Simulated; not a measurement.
# SrMoO3 (Pm-3m): following an unstable mode, part 2 of 2

Aim: this structure of SrMoO3 (Pm-3m) is to be tested for unstable modes, and one is followed downhill.

DFT PBEsol, scalar-relativistic, plane waves, PAW; PAW set soft_1.

So far, highest frequency on the path or at a solved wavevector (cm⁻¹): step 2 (the dispersion) 714. Also lowest frequency on the path (cm⁻¹): step 2 -21.2.

## 3. The mode frozen in, largest atomic shift 0 Å

The mode followed lies at q = (-0.5, -0.5, -0.5) with frequency 21.2i cm⁻¹ and is 3-fold degenerate, the softest among the wavevectors solved. At small amplitude the distorted cell has space group no. 74 by a symmetry search on the positions. The undistorted cell that holds it gives the zero of energy on the same k mesh.

System of this step: SrMoO3. It takes space group Pm-3m (No. 221, cubic). The conventional cell has a = 3.951 Å, b = 3.951 Å, c = 3.951 Å, α = 90.00°, β = 90.00°, γ = 90.00°. Nearest to Sr lie 12 O at 2.79 Å. Mo has 6 O at 1.98 Å nearest. O has 2 Mo at 1.98 Å and 4 Sr at 2.79 Å nearest. Farther neighbours and most contacts between anions are not listed.

input.yaml

```yaml
crystal:
  lattice:
    - [3.9505404181, 3.9505404181, 0.0]
    - [3.9505404181, 0.0, 3.9505404181]
    - [3.9505404181, 0.0, -3.9505404181]
  atoms:
    - { symbol: Sr, position: [0.5, 0.25, 0.75] }
    - { symbol: Sr, position: [0.5, 0.75, 0.25] }
    - { symbol: Mo, position: [0.0, 0.5, 0.5] }
    - { symbol: Mo, position: [0.0, 0.0, 0.0] }
    - { symbol: O, position: [0.0, 0.25, 0.25] }
    - { symbol: O, position: [0.0, 0.75, 0.75] }
    - { symbol: O, position: [0.5, 0.25, 0.25] }
    - { symbol: O, position: [0.5, 0.75, 0.75] }
    - { symbol: O, position: [0.0, 0.25, 0.75] }
    - { symbol: O, position: [0.0, 0.75, 0.25] }
kpoints:
  mp_grid: { grid: [10, 10, 10] }
hamiltonian:
  xc: pbesol
  pseudopotentials: { kind: paw, paw: { folder: soft_1 }, xc_functional: pbe }
scf:
  occupations: { method: methfessel_paxton, width: 0.2 }
output:
  forces: true
  stress: true
  eigenvalues: true
```

Started as:

```console
dft run input.yaml --threads 4 --pin off --max-ram 10240MiB --backend cpu --events-out ev --progress --plain --runs-dir out
```

Numbers of over 12 decimals in the logs are rounded to 6 here.

What it wrote:

```text
[...]
Crystal: 10 atoms, lattice volume = 123.310 Å³
Basis set: ecut = 420 eV, 2421 PW (Γ), exchange–correlation on 80×80×80 points (8 copies of the dense FFT grid, shifted against one another)
Bands: 52, of which v1, the nominal top of the filled ones, is band 42 counted from 1 (41 counted from 0)
Symmetry: 96 space group operations
[...]
k-points: 47 of 1000
[...]
k-point 0: bands = [... 38 lower, 10.5951, 10.5951, 12.0145, 12.0145, 12.0145, 15.8999, 15.8999, 15.8999, ... 6 higher]
  k-point 1: bands = [... 38 lower, 10.5204, 10.5623, 12.1657, 12.2100, 12.2100, 15.7837, 15.8101, 15.8101, ... 6 higher]
  k-point 2: bands = [... 38 lower, 10.3233, 10.4686, 12.5358, 12.6525, 12.6525, 15.5056, 15.5601, 15.5601, ... 6 higher]
  k-point 46: bands = [... 38 lower, 9.6744, 10.1637, 13.2234, 13.9881, 14.7928, 14.8020, 14.9042, 15.1465, ... 6 higher]
[key lines of the parts left out:]
SCF converged after 10 iterations
Free energy (F): -20154.187078 eV
Fermi energy:    14.069311 eV
P = ⅓ Tr σ = -0.0003 GPa (-0.003 kbar)
```

Run time: 5.2 s. Hardware: 4 threads of Arm Neoverse V2, shared host; peak memory 0.58 GiB; 20 s of CPU time.

Numbers from this step:

```
pressure                         : -2.85e-4 GPa
energy from the undistorted cell : 0 meV/atom
```

The run ends at a pressure of 0.00 GPa.

## 4. The mode frozen in, largest atomic shift 0.04 Å

The atoms are moved along the unstable eigenvector, the largest shift by 0.04 Å, with the cell fixed.

input.yaml, the sections that differ from step 3:

```yaml
crystal:
  lattice:
    - [3.9505404181, 3.9505404181, 0.0]
    - [3.9505404181, 0.0, 3.9505404181]
    - [3.9505404181, 0.0, -3.9505404181]
  atoms:
    - { symbol: Sr, position: [0.5, 0.25, 0.75] }
    - { symbol: Sr, position: [0.5, 0.75, 0.25] }
    - { symbol: Mo, position: [0.0, 0.5, 0.5] }
    - { symbol: Mo, position: [0.0, 0.0, 0.0] }
    - { symbol: O, position: [0.0, 0.2464202023, 0.2535797977] }
    - { symbol: O, position: [0.0, 0.7535797977, 0.7464202023] }
    - { symbol: O, position: [0.5, 0.2464202023, 0.2535797977] }
    - { symbol: O, position: [0.5, 0.7535797977, 0.7464202023] }
    - { symbol: O, position: [-0.0071595955, 0.2571595955, 0.7571595955] }
    - { symbol: O, position: [0.0071595955, 0.7428404045, 0.2428404045] }
# kpoints, hamiltonian, scf, output: as in step 3
```

What it wrote:

```text
[...]
Crystal: 10 atoms, lattice volume = 123.310 Å³
Basis set: ecut = 420 eV, 2421 PW (Γ), exchange–correlation on 80×80×80 points (8 copies of the dense FFT grid, shifted against one another)
Bands: 52, of which v1, the nominal top of the filled ones, is band 42 counted from 1 (41 counted from 0)
Symmetry: 8 space group operations
[...]
k-points: 171 of 1000
[...]
k-point 0: bands = [... 38 lower, 10.5874, 10.5892, 12.0146, 12.0160, 12.0172, 15.8136, 15.8530, 15.8951, ... 6 higher]
  k-point 1: bands = [... 38 lower, 10.5152, 10.5559, 12.1658, 12.2101, 12.2117, 15.7623, 15.7962, 15.8002, ... 6 higher]
  k-point 2: bands = [... 38 lower, 10.3204, 10.4633, 12.5352, 12.6513, 12.6526, 15.4995, 15.5531, 15.5537, ... 6 higher]
  k-point 170: bands = [... 38 lower, 9.6737, 10.1618, 13.2214, 13.9843, 14.7877, 14.7925, 14.9051, 15.1426, ... 6 higher]
[key lines of the parts left out:]
SCF converged after 10 iterations
Free energy (F): -20154.187163 eV
Fermi energy:    14.066222 eV
P = ⅓ Tr σ = -0.0234 GPa (-0.234 kbar)
```

Wall time 18 s (4 threads); peak memory 0.97 GiB.

This step gave:

| Item | Value |
| --- | --- |
| pressure | -0.02345 GPa |
| energy from the undistorted cell | -0.01 meV/atom |

The energy, extrapolated to zero smearing, is -0.01 meV/atom against the undistorted cell.

The run ends at a pressure of -0.02 GPa, with forces up to 6.1e-4 eV/Å.

## 5. Energy along the mode, all amplitudes (two of the runs are shown above)

An imaginary frequency means negative curvature, so the energy should fall and then rise again as anharmonic terms take over.

This step gave:

| Quantity | Value |
| --- | --- |
| depth at the lowest point sampled | 0.01 meV/atom |
| largest atomic shift at that point | 0.04 Å |

The energy from the parent by largest atomic shift:

| largest atomic shift (Å) | energy from the parent (meV/atom) |
| --- | --- |
| 0.000 | 0 |
| 0.040 | -0.01 |
| 0.080 | -0.008 |
| 0.140 | 0.233 |
| 0.220 | 1.95 |
| 0.320 | 9.47 |

Displacement at unit largest shift by atom:

| atom | x (Å) | y (Å) | z (Å) | size |
| --- | --- | --- | --- | --- |
| Sr1 | 0.000 | 0.000 | 0.000 | 0.000 |
| Sr2 | 0.000 | 0.000 | 0.000 | 0.000 |
| Mo3 | 0.000 | 0.000 | 0.000 | 0.000 |
| Mo4 | 0.000 | 0.000 | 0.000 | 0.000 |
| O5 | 0.000 | 0.000 | -0.707 | 0.707 |
| O6 | 0.000 | 0.000 | 0.707 | 0.707 |
| O7 | 0.000 | 0.000 | -0.707 | 0.707 |
| O8 | 0.000 | 0.000 | 0.707 | 0.707 |
| O9 | 0.707 | -0.707 | 0.000 | 1.000 |
| O10 | -0.707 | 0.707 | 0.000 | 1.000 |

## 6. Results

| Item | Value |
| --- | --- |
| unstable mode of the parent | q = (-0.5, -0.5, -0.5), 21i cm⁻¹ |
| depth at the lowest point sampled | 0.01 meV/atom |
| largest atomic shift at that point | 0.04 Å |

What this shows: Freezing this pattern in gains under 0.02 meV/atom on the steps tried, so a well, if there is one, is too shallow to show. Magnetic starts were tried first and their moments did not last, so the runs shown are non-magnetic; if the real compound is magnetic, its cell and modes can differ much. With no gap, or one that is small against the smearing, the frequencies hang on the k mesh and the smearing, most of all near Kohn anomalies. The PAW files were made for PBE and serve the other functionals too. A phonon run warned that its eigensolver left some bands unconverged in a pass. These are harmonic frequencies at zero temperature: anharmonic shifts, linewidths and thermal expansion are left out.

[Logs are printed without paths, hosts, clocks, repeated set-up lines and the standing remarks that a program may print on its own settings, such as how far it seeks lower states.]

[Hosts, paths, dates, database ids (printed as entryN), source tags and the programs' standing remarks are cut or masked in the printed files.]
